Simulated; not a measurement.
# Calculated records

Phonon-limited resistivity of YbP (Fm-3m). It takes space group Fm-3m (No. 225, cubic). Conventional cell: a = 5.516 Å, b = 5.516 Å, c = 5.516 Å, α = 90.00°, β = 90.00°, γ = 90.00°. Yb has 6 P at 2.76 Å nearest. Nearest to P lie 6 Yb at 2.76 Å. Farther neighbours are not listed. The calculation used DFT PBEsol, scalar-relativistic, plane waves, PAW, with cutoff 420 eV, 12×12×12 k-mesh, Methfessel-Paxton occupations, smearing width 0.2 eV, 16×16×16 scattering mesh, 4×4×4 q-mesh in one of its runs. The run is PBEsol, q 4×4×4, k 12×12×12, scattering 16×16×16. The coupling constant λ is 0.150. The log mean phonon energy ħω_log is 19.9 meV and the states at the Fermi level are 1.61 states/eV/spin/cell. The resistivity at 300 K is 9.55 μΩ cm, the Drude plasma energy is 4.25 eV and the resistivity times mean free path is 8.49 × 10⁻¹⁶ Ω m². The Hall coefficient at 300 K is 21 × 10⁻¹¹ m³/C and the change between its two finest scattering meshes is λ 24 %, resistivity at 300 K 4 %. The time of that run is 16 min. It took 7 runs, 23 min in all on 4 threads of Arm Neoverse V1, shared host (the runs of this entry). On the last rung that gave a resistivity at the base settings (q 4×4×4, k 12×12×12, scattering 16×16×16), YbP (Fm-3m) has λ = 0.15 and a phonon-limited resistivity of 9.55 μΩ cm at 300 K. The Sommerfeld coefficient follows from γ = (π²/3) k_B² N(E_F)(1 + λ) with both spins counted, 8.71 with the factor and 7.58 without (mJ/(mol K²), run with q 4×4×4, k 12×12×12, scattering 16×16×16). The program's warnings: eigensolver not converged. In the run quoted no mode is imaginary at the wavevectors of the 4×4×4 mesh; wavevectors off that mesh are interpolated. Only scattering by harmonic phonons counts; impurities, grain boundaries and thermal expansion are left out. The 4f states of Yb are treated as bands, without U; where they hold local moments or sit near the Fermi level, these numbers describe another metal than the real one.

[Hosts, paths, dates, database ids (printed as entryN), source tags and the programs' standing remarks are cut or masked in the printed files.]
